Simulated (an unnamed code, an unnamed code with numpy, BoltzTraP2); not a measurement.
# Cd2SeS: band edges, effective masses and transport, part 3 of 3

How do electrons and holes move in Cd2SeS? Find the band edges, their curvature and the transport coefficients against doping.

unnamed code; DFT PBEsol+D3(BJ), scalar-relativistic, plane waves, PAW.

So far, gap on the ground-state mesh (eV): step 2 (a first look on a coarse mesh) 0.560; step 3 (relaxation, k-mesh 9×9×6) 0.725; step 5 (tighter thresholds) 0.725; step 7 (effective masses) 0.725.

## (8) Transport from the interpolated bands

The bands are interpolated by star functions and summed on a fine mesh. With rigid bands and one relaxation time τ, the Seebeck coefficient is free of τ and the conductivities scale with it.

This step: DFT PBEsol+D3(BJ), scalar-relativistic, plane waves, PAW (unnamed code with numpy post-processing).

Numbers from this step:

```
hole density-of-states mass at 300 K     : 1.56 m_e, all valleys
electron density-of-states mass at 300 K : 0.0961 m_e, all valleys; rough where light
gap used                                 : 0.7253 eV
```

Rigid bands, constant relaxation time; rows that the mesh does not resolve are left out; y agrees with x. Transport, by row:

```tsv
T (K)	doping (cm^-3, + holes)	mu - E_VBM (eV)	S x (uV/K)	S z (uV/K)	sigma/tau x (1/(Ω m s))	sigma/tau z (1/(Ω m s))	kappa_e/tau x (W/(m K s))	kappa_e/tau z (W/(m K s))	S² sigma/tau x (W/(m K² s))	S² sigma/tau z (W/(m K² s))	R_H, B along z (cm³/C)	Lorenz number (1e-8 V²/K²)	conductivity mass (m_e)	minority/majority carriers	mean S with tau ~ 1/DOS (uV/K)
300	-3.00e20	1.587	-13.8	-13.1	2.72e19	3.02e19	1.99e14	2.18e14	5.15e9	5.17e9	-0.0209	2.43	0.3	3.60e-28	0.3
300	-1.00e20	1.253	-20.1	-20.6	1.29e19	1.41e19	9.38e13	1.04e14	5.18e9	5.98e9	-0.0627	2.44	0.212	4.40e-22	-4.3
300	-3.00e19	1.014	-36.1	-38	5.36e18	5.72e18	3.81e13	4.03e13	6.99e9	8.25e9	-0.209	2.36	0.154	1.50e-17	-2
300	1.00e17	0.1602	750.5	748.3	3.70e15	1.48e15	2.02e10	8.11e9	2.08e9	8.30e8	166	1.82	0.951	2.40e-9	702.5
300	1.00e18	0.1005	552.1	550	3.70e16	1.48e16	2.02e11	8.12e10	1.13e10	4.48e9	16.6	1.82	0.951	2.40e-11	504.3
300	3.00e18	0.0717	457.7	455.7	1.11e17	4.45e16	6.08e11	2.44e11	2.33e10	9.23e9	5.53	1.83	0.951	2.60e-12	410
300	1.00e19	0.0393	354.9	353.2	3.70e17	1.48e17	2.04e12	8.16e11	4.67e10	1.85e10	1.64	1.84	0.951	2.20e-13	307.7
300	3.00e19	0.0073	262.9	261.8	1.11e18	4.42e17	6.23e12	2.47e12	7.68e10	3.03e10	0.533	1.87	0.952	2.20e-14	217
300	1.00e20	-0.0359	168.5	168.3	3.67e18	1.46e18	2.18e13	8.46e12	1.04e11	4.13e10	0.147	1.97	0.96	1.20e-15	126.1
300	3.00e20	-0.0952	98.9	96.4	1.06e19	4.20e18	6.89e13	2.62e13	1.04e11	3.91e10	0.0406	2.16	1	4.10e-17	61.2
300	1.00e21	-0.2075	54.2	47.4	3.17e19	1.15e19	2.25e14	8.42e13	9.32e10	2.59e10	0.00898	2.38	1.13	1.60e-19	21.8
600	-3.00e20	1.58	-26.7	-26.3	2.70e19	2.99e19	3.92e14	4.31e14	1.93e10	2.06e10	-0.021	2.41	0.302	2.60e-14	2.1
600	-1.00e20	1.245	-41.4	-42.3	1.27e19	1.40e19	1.82e14	1.99e14	2.18e10	2.49e10	-0.0633	2.38	0.215	5.20e-11	-6.1
600	-3.00e19	1.001	-72.3	-74.2	5.18e18	5.53e18	6.99e13	7.51e13	2.70e10	3.05e10	-0.212	2.25	0.16	1.90e-8	-23.5
600	-1.00e19	0.8594	-122.9	-125	2.07e18	2.17e18	2.56e13	2.72e13	3.13e10	3.39e10	-0.638	2.07	0.134	8.90e-7	-67
600	-3.00e18	0.7576	-203.4	-205.1	6.83e17	7.11e17	7.82e12	8.29e12	2.83e10	2.99e10	-2.12	1.92	0.122	2.10e-5	-138.5
600	-1.00e18	0.6878	-290	-291.3	2.36e17	2.45e17	2.62e12	2.76e12	1.98e10	2.08e10	-6.36	1.86	0.118	2.50e-4	-221.3
600	-1.00e17	0.564	-476.1	-481.1	2.47e16	2.56e16	4.19e11	3.42e11	5.59e9	5.92e9	-61.4	2.63	0.116	0.026	-412.2
600	1.00e17	0.3758	589.7	305.6	4.24e15	2.09e15	9.37e11	7.58e11	1.48e9	1.95e8	36.6	41.5	0.821	0.027	-637.2
600	1.00e18	0.258	642.9	634	3.50e16	1.38e16	5.02e11	2.64e11	1.45e10	5.53e9	13.1	2.52	1.01	2.80e-4	379.7
600	3.00e18	0.201	551.2	546.8	1.05e17	4.11e16	1.22e12	4.94e11	3.18e10	1.23e10	4.39	1.95	1.01	3.10e-5	468.3
600	1.00e19	0.1379	448.2	444.3	3.49e17	1.37e17	3.96e12	1.53e12	7.01e10	2.70e10	1.31	1.89	1.01	2.70e-6	389.1
600	3.00e19	0.0788	354.8	351	1.04e18	4.08e17	1.19e13	4.59e12	1.31e11	5.03e10	0.432	1.89	1.02	2.90e-7	298.1
600	1.00e20	0.0086	255.4	251.4	3.45e18	1.34e18	4.00e13	1.55e13	2.25e11	8.49e10	0.124	1.93	1.03	2.30e-8	199.7
600	3.00e20	-0.0694	172.6	168.2	1.00e19	3.87e18	1.22e14	4.78e13	2.99e11	1.10e11	0.0372	2.03	1.06	1.70e-9	118.9
600	1.00e21	-0.1935	101.1	101.7	3.10e19	1.15e19	3.99e14	1.64e14	3.17e11	1.19e11	0.00925	2.18	1.15	4.50e-11	58.4
900	-1.00e20	1.231	-62.3	-63.5	1.24e19	1.36e19	2.59e14	2.83e14	4.82e10	5.49e10	-0.0642	2.31	0.22	3.70e-7	-11.6
900	-3.00e19	0.9798	-106.2	-108.7	4.93e18	5.28e18	9.49e13	1.02e14	5.56e10	6.24e10	-0.216	2.14	0.168	3.10e-5	-44.6
900	-1.00e19	0.8264	-169.6	-172.3	1.91e18	2.02e18	3.43e13	3.65e13	5.49e10	5.99e10	-0.649	2	0.145	6.80e-4	-102.3
900	-3.00e18	0.7042	-255.8	-259.7	6.23e17	6.53e17	1.20e13	1.18e13	4.08e10	4.40e10	-2.13	2.1	0.135	0.011	-186.6
900	-1.00e18	0.6166	-323	-336.4	2.34e17	2.44e17	8.46e12	5.92e12	2.45e10	2.76e10	-5.71	3.56	-	0.092	-268.8
900	-1.00e17	0.5338	-298.7	-378.5	9.35e16	9.15e16	1.35e13	6.54e12	8.34e9	1.31e10	-12.8	13.4	-	0.75	-356.8
900	1.00e17	0.5111	-239.6	-365.8	7.59e16	7.10e16	1.61e13	7.68e12	4.36e9	9.49e9	-14.2	19.9	-	0.75	-380.1
900	1.00e18	0.4314	219.3	-82.4	5.92e16	3.80e16	2.02e13	1.29e13	2.85e9	2.58e8	-5.06	37.9	-	0.097	-449
900	3.00e18	0.353	513.2	381.1	1.08e17	4.74e16	1.23e13	1.07e13	2.85e10	6.89e9	2.24	14.9	0.974	0.013	-413.4
900	1.00e19	0.2599	496.6	481.7	3.31e17	1.30e17	8.91e12	5.95e12	8.16e10	3.01e10	1.1	3.33	1.07	0.0012	30.4
900	3.00e19	0.1731	411.1	410.3	9.83e17	3.81e17	1.74e13	8.24e12	1.66e11	6.42e10	0.378	2.04	1.08	1.30e-4	284
900	1.00e20	0.0738	310.8	312.1	3.25e18	1.26e18	5.46e13	2.39e13	3.14e11	1.22e11	0.111	1.91	1.09	1.10e-5	245.4
900	3.00e20	-0.0276	222.9	225.8	9.55e18	3.67e18	1.63e14	7.17e13	4.74e11	1.87e11	0.035	1.94	1.11	9.70e-7	165.6
900	1.00e21	-0.1714	138	147.8	3.00e19	1.15e19	5.31e14	2.41e14	5.72e11	2.52e11	0.00931	2.02	1.18	4.60e-8	92.1
```

Mean of the diagonal. Table of Seebeck coefficient by p-type doping:

```tsv
p-type doping (cm^-3)	300 K (μV/K)	600 K (μV/K)	900 K (μV/K)
1.0e17	750	495	-282
1.0e18	551	640	119
3.0e18	457	550	469
1.0e19	354	447	492
3.0e19	262	354	411
1.0e20	168	254	311
3.0e20	98.1	171	224
1.0e21	52	101	141
```

The density of states has structure finer than the step of the table below, so its rows give means over 0.1 eV, whole bins alone (the curve runs from -1.5 to 2.22 eV). Peaks (eV: height): -1.24: 7.53.

Density of states against energy, zero at the valence-band maximum; means over each step:

energy (eV), density of states (states/eV/cell) and a bar:
```
     -1.4       4.26 #######################
     -1.3       5.35 #############################
     -1.2       5.61 ##############################
     -1.1       4.22 #######################
     -1.0       3.59 ###################
     -0.9       2.99 ################
     -0.8       2.27 ############
     -0.7       1.92 ##########
     -0.6       1.67 #########
     -0.5       1.47 ########
     -0.4       1.30 #######
     -0.3       1.15 ######
     -0.2       0.82 ####
     -0.1       0.46 ##
      0.0       0.10 #
      0.1       0.00 
      0.2       0.00 
      0.3       0.00 
      0.4       0.00 
      0.5       0.00 
      0.6       0.00 
      0.7       0.00 
      0.8       0.01 
      0.9       0.01 
      1.0       0.02 
      1.1       0.03 
      1.2       0.03 
      1.3       0.05 
      1.4       0.06 
      1.5       0.07 
      1.6       0.09 
      1.7       0.10 #
      1.8       0.12 #
      1.9       0.15 #
      2.0       0.17 #
      2.1       0.20 #
```

The hot, lightly doped rows show conduction by both carriers. Its onset is set by the gap, which a semilocal level does not get right.

Settings: bands on 18×18×10 points, 1866 star functions (5 a point), sums on 99×99×50; no shift of the gap.

The thermal density-of-states mass of electrons, 0.096 mₑ, agrees with 0.087 mₑ from the curvature and the valley count.

## (9) BoltzTraP2

BoltzTraP2 reads the same dense bands, as an independent check.

This step: DFT PBEsol+D3(BJ), scalar-relativistic, plane waves, PAW; rigid bands, constant relaxation time (BoltzTraP2 26.3.1).

Started as:

```bash
$ btp2 -vv -n 2 interpolate -m 8 -e -0.1 -E 0.1 boltztrap.boltztrap
$ btp2 -vv -n 2 integrate interpolation.bt2 300:1000:300
```

Numbers of over 12 decimals in the logs are rounded to 6 here.

What it wrote:

```text
[... loader messages cut ...]
INFO    │ successfully loaded a VASP calculation
INFO    │ Fermi energy: 0.296397
INFO    │ Number of independent second-order linear response tensors: 2
INFO    │ Nvalence (before BANDANA) = 62.0
INFO    │ BANDANA output
INFO    │ 26 0.120767 0.245573 True
INFO    │ 27 0.155931 0.251739 True
INFO    │ 28 0.183744 0.275255 True
INFO    │ 29 0.208139 0.283068 True
INFO    │ 30 0.212034 0.283068 True
INFO    │ 31 0.309722 0.444228 True
INFO    │ 32 0.370010 0.453395 True
INFO    │ Nvalence (after BANDANA chops off low and high lying bands) = 10.0
INFO    │ there are 330 irreducible k points in the input
INFO    │ 2640 irreducible k points have been requested
INFO    │ 12 unique rotations
INFO    │ 31680 total k points in the sphere
INFO    │ 2793 irreducible k points have been generated
INFO    │ the interpolation took 0.301 s
INFO    │ about to save the results to <dir>
INFO    │ saving the results took 0.0775 s
INFO    │ successfully loaded a BT2 calculation
INFO    │ Fermi energy: 0.296397
INFO    │ sucessfully loaded interpolation.bt2
INFO    │ rebuilding the bands took 0.317 s
INFO    │ computing the DOS took 0.123 s
INFO    │ smoothing the DOS took 0.00039 s
INFO    │ Temperatures: [300. 600. 900.]
INFO    │ Fermi level from DFT: 0.296397
INFO    │ Refined Fermi level: 0.296406
INFO    │ Intrinsic chemical potential for each T: [0.29640588 0.29640588 0.30229992]
INFO    │ Chemical potentials: [0.14725457 0.14772958 0.14820458 0.14867959 0.14915459 0.1496296
INFO    │  ...
INFO    │ computing the FD moments took 0.0956 s
INFO    │ trace output file: interpolation.trace
INFO    │ conductivity/seebeck output file: interpolation.condtens
INFO    │ Hall coefficient output file: interpolation.halltens
INFO    │ JSON output file: interpolation.btj
```

The job ended after 2.9 s (2 threads of AMD EPYC 9R45, shared host; peak memory 0.9 GiB).

Resolved: 1.6 or more steps of the interpolation mesh to the thermal or Fermi wavevector, and some 400 points in the thermal shell; interpolated between the rows of .condtens and .halltens to the stated doping; y agrees with x. Transport, by row:

```tsv
T (K)	doping (cm^-3, + holes)	mu - E_VBM (eV)	S x (uV/K)	S z (uV/K)	sigma/tau x (1/(Ω m s))	sigma/tau z (1/(Ω m s))	kappa_e/tau x (W/(m K s))	kappa_e/tau z (W/(m K s))	R_H xyz, B along z (cm³/C)	resolved by the mesh
300	-1.00e21	2.107	-0.6	-2.1	5.66e19	6.12e19	4.37e14	4.32e14	-0.0065	yes
300	-3.00e20	1.587	-17.6	-18	2.86e19	3.14e19	1.86e14	2.12e14	-0.0198	no
300	-1.00e20	1.253	-22.8	-14.5	1.25e19	1.53e19	9.29e13	9.18e13	-0.0645	no
300	-3.00e19	1.015	-31.8	-40.2	5.88e18	5.56e18	3.45e13	4.07e13	-0.191	no
300	-1.00e19	0.8817	-62.9	-96.4	2.32e18	2.26e18	1.37e13	1.35e13	-0.595	no
300	-1.00e18	0.7468	-196.3	-206.2	2.80e17	3.03e17	1.42e12	1.16e12	-5.93	no
300	1.00e18	0.1002	557.6	552.1	3.65e16	1.51e16	1.85e11	7.87e10	15.8	yes
300	1.00e19	0.0391	359	354.8	3.68e17	1.51e17	1.89e12	7.93e11	1.57	yes
300	3.00e19	0.007	264.5	262.5	1.12e18	4.53e17	5.91e12	2.41e12	0.52	yes
300	1.00e20	-0.0359	166	166.3	3.68e18	1.49e18	2.19e13	8.40e12	0.148	yes
300	3.00e20	-0.095	100.7	94.7	1.04e19	4.19e18	6.86e13	2.64e13	0.0404	yes
300	1.00e21	-0.2075	54.6	49.1	3.20e19	1.15e19	2.24e14	8.39e13	0.00886	yes
600	-1.00e21	2.102	-17.2	-13.1	5.77e19	5.99e19	8.56e14	8.58e14	-0.00631	yes
600	-3.00e20	1.581	-27.2	-25.8	2.72e19	3.02e19	3.91e14	4.30e14	-0.0209	yes
600	-1.00e20	1.245	-41.3	-41.9	1.25e19	1.40e19	1.84e14	1.97e14	-0.0642	no
600	-3.00e19	1.002	-73.5	-76.1	5.27e18	5.50e18	6.90e13	7.54e13	-0.208	no
600	-1.00e19	0.8614	-124.2	-127.9	2.06e18	2.15e18	2.58e13	2.69e13	-0.637	no
600	-1.00e18	0.6898	-290.4	-288.7	2.35e17	2.49e17	2.62e12	2.76e12	-6.37	no
600	1.00e18	0.258	643.7	633.2	3.49e16	1.39e16	4.94e11	2.61e11	12.9	yes
600	1.00e19	0.1379	448.9	443.3	3.48e17	1.38e17	3.93e12	1.53e12	1.3	yes
600	3.00e19	0.0789	355.4	349.9	1.04e18	4.11e17	1.18e13	4.60e12	0.428	yes
600	1.00e20	0.0087	255.9	250.3	3.43e18	1.35e18	4.00e13	1.56e13	0.124	yes
600	3.00e20	-0.0693	173.4	167.5	1.00e19	3.87e18	1.22e14	4.81e13	0.0372	yes
600	1.00e21	-0.1935	101.1	101.8	3.10e19	1.14e19	3.97e14	1.64e14	0.00922	yes
900	-1.00e21	2.092	-28.2	-20	5.76e19	5.90e19	1.30e15	1.25e15	-0.00634	yes
900	-3.00e20	1.57	-40.1	-38.7	2.68e19	2.96e19	5.75e14	6.27e14	-0.0212	yes
900	-1.00e20	1.231	-61.8	-63.6	1.24e19	1.36e19	2.62e14	2.84e14	-0.0645	yes
900	-3.00e19	0.9809	-106.8	-109.5	4.97e18	5.28e18	9.40e13	1.02e14	-0.213	no
900	-1.00e19	0.828	-171.1	-173.2	1.91e18	2.01e18	3.43e13	3.66e13	-0.646	no
900	-1.00e18	0.6184	-324.5	-335.9	2.34e17	2.44e17	8.39e12	5.93e12	-5.71	no
900	1.00e18	0.4315	223.6	-76.7	5.87e16	3.77e16	1.99e13	1.28e13	-4.88	yes
900	1.00e19	0.26	497.2	481.4	3.30e17	1.30e17	8.81e12	5.89e12	1.09	yes
900	3.00e19	0.1732	411.6	409.6	9.80e17	3.82e17	1.73e13	8.25e12	0.376	yes
900	1.00e20	0.0739	311.2	311.4	3.24e18	1.26e18	5.44e13	2.40e13	0.111	yes
900	3.00e20	-0.0275	223.3	225.4	9.53e18	3.67e18	1.62e14	7.19e13	0.0349	yes
900	1.00e21	-0.1714	137.9	147.7	3.00e19	1.15e19	5.29e14	2.41e14	0.0093	yes
```

Where its mesh resolves the carriers it lies within 5 µV/K of the own sums, in the mean over directions.

## (10) Results

```json
{
  "gap": "0.725 eV, direct",
  "valence-band maximum": "Γ",
  "conduction-band minimum": "Γ",
  "electron masses (mₑ)": "0.0866, 0.0866, 0.0879",
  "hole masses along [100], from the top branch down (mₑ)": "1.28, 0.0842",
  "hole masses along [001], from the top branch down (mₑ)": "1.83, 1.83",
  "Seebeck coefficient at 300 K, p-type 1e19 cm⁻³ (x, y, z)": "355, 355, 353 µV/K"
}
```

Cd2SeS has a direct gap of 0.73 eV at this level, from Γ to Γ, with conductivity masses of 0.087 mₑ (from the curvature) for electrons and 0.95 mₑ (thermal average) for holes. The conduction valley is nearly isotropic. It turns non-parabolic quickly (1.2 per eV), so the mass rises with filling. The valence top is 2-fold degenerate, so holes have several branches whose masses depend on direction. At 1e20 cm⁻³ and 300 K the power factor over τ is larger for holes, by a factor of 15; equal relaxation times are assumed, which favours heavy bands. At low doping and high temperature, carriers excited across this gap cut the Seebeck coefficient and raise the Lorenz number. BoltzTraP2 and the finer own interpolation differ by 0 µV/K in the median over 20 shared points, 5 at most. In a two-band k·p picture mₑ/m* = 1 + E_P/E_g, which gives a Kane energy of 8 eV: the mass scales with the gap, so a level that opens the gap makes the electrons heavier. Between 1e17 and 1e18 cm⁻³ the Seebeck coefficient of holes falls by 198 µV/K, the (k/e) ln 10 = 198 µV/K a decade of a non-degenerate gas. The Lorenz number goes from 1.82 there (1.86 for one parabolic band at constant τ) to 2.38 at 1e21 cm⁻³, near the degenerate limit of 2.44, in 1e-8 V²/K². Semilocal functionals usually give gaps that are too small, and light masses that are too light along with them. Spin–orbit coupling is left out, which can shift and split bands of the heavier elements.

[Launcher and loader lines and one remark on files are left out of these logs.]

[Logs are printed without paths, hosts, clocks, repeated set-up lines and the standing remarks that a program may print on its own settings, such as how far it seeks lower states.]

[Hosts, paths, dates, database ids (printed as entryN), source tags and the programs' standing remarks are cut or masked in the printed files.]
